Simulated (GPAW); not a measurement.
Two runs for the Se K edge of atom 2 in TaSe2 (R-3m). Run A: GPAW, LDA, excited-electron core hole (neutral cell), 12-atom cell with 6.9 Å between holes, 4×4×4 k points, dipole transitions, Gaussian full width 2.33 eV up to 4 eV, rising linearly to 3.5 eV at 25 eV, without spin-orbit coupling. Run B differs in one choice.

Energy from the lowest empty level; intensity scaled to a mean of 1 over the first 20 eV:

```
E (eV)     A     B
  -2.0  0.01  0.02
  -1.0  0.13  0.14
   0.0  0.47  0.48
   1.0  0.82  0.76
   2.0  0.91  0.79
   3.0  1.06  0.92
   4.0  1.16  1.15
   5.0  1.07  1.20
   6.0  1.03  1.14
   7.0  1.03  1.20
   8.0  1.12  1.37
   9.0  1.28  1.50
  10.0  1.39  1.51
  11.0  1.38  1.31
  12.0  1.21  0.99
  13.0  0.97  0.77
  14.0  0.82  0.72
  15.0  0.79  0.79
  16.0  0.81  0.85
  17.0  0.82  0.81
  18.0  0.80  0.74
  19.0  0.78  0.74
  20.0  0.82  0.82
  21.0  0.89  0.94
  22.0  0.93  1.01
  23.0  0.89  0.97
  24.0  0.84  0.88
  25.0  0.84  0.83
  26.0  0.90  0.83
  27.0  0.95  0.88
  28.0  0.96  0.95
  29.0  0.95  1.03
  30.0  0.98  1.08
  31.0  1.05  1.11
  32.0  1.09  1.11
```

The database entry behind the starting cell has ideal inner coordinates that were not refined, so it need not match the best structure at ambient conditions.

Q: What was changed?
a) the volume of the cell
b) the broadening
c) the size of the supercell
d) the plane-wave cutoff

(c): run B changes the supercell atoms from 12 to 6, and the k mesh follows the cell. Against the first run the r.m.s. difference is 11 %. The highest intensity below 24 eV goes from 10.4 eV (1.40) to 9.6 eV (1.53). Other settings could leave a like mark; this is the one that was changed.

Wall times of the underlying runs (GPAW, LDA, TaSe2, cutoff 430 eV), all on 4 MPI ranks of Intel Xeon Platinum 8559C (Emerald Rapids), shared host:

| run | atoms | k-mesh | spectrum's k-mesh | empty bands | core hole | wall time |
| --- | --- | --- | --- | --- | --- | --- |
| SCF | 3 | 8×8×8 | – | – | – | 68 s |
| core-level spectrum | 12 | 3×3×3 | 4×4×4 | 178 | XCH | 4.3 min |
| core-level spectrum (altered settings) | 6 | 6×6×6 | 6×6×6 | 91 | XCH | 2.7 min |

[Banner, clock and machine lines of the logs are left out without a mark of their own.]

[Logs are printed without paths, hosts, clocks, repeated set-up lines and the standing remarks that a program may print on its own settings, such as how far it seeks lower states.]

[Hosts, paths, dates, database ids (printed as entryN), source tags and the programs' standing remarks are cut or masked in the printed files.]

[Lists of maxima count a maximum above −3 eV only where it reaches 4 % of the highest in the window and stands out from its surroundings by 2 % of it (1.5 % where it reaches 55 %); shoulders and weaker maxima are passed over, and of the rest the first, up to two pre-edge ones and the few strongest are named.]
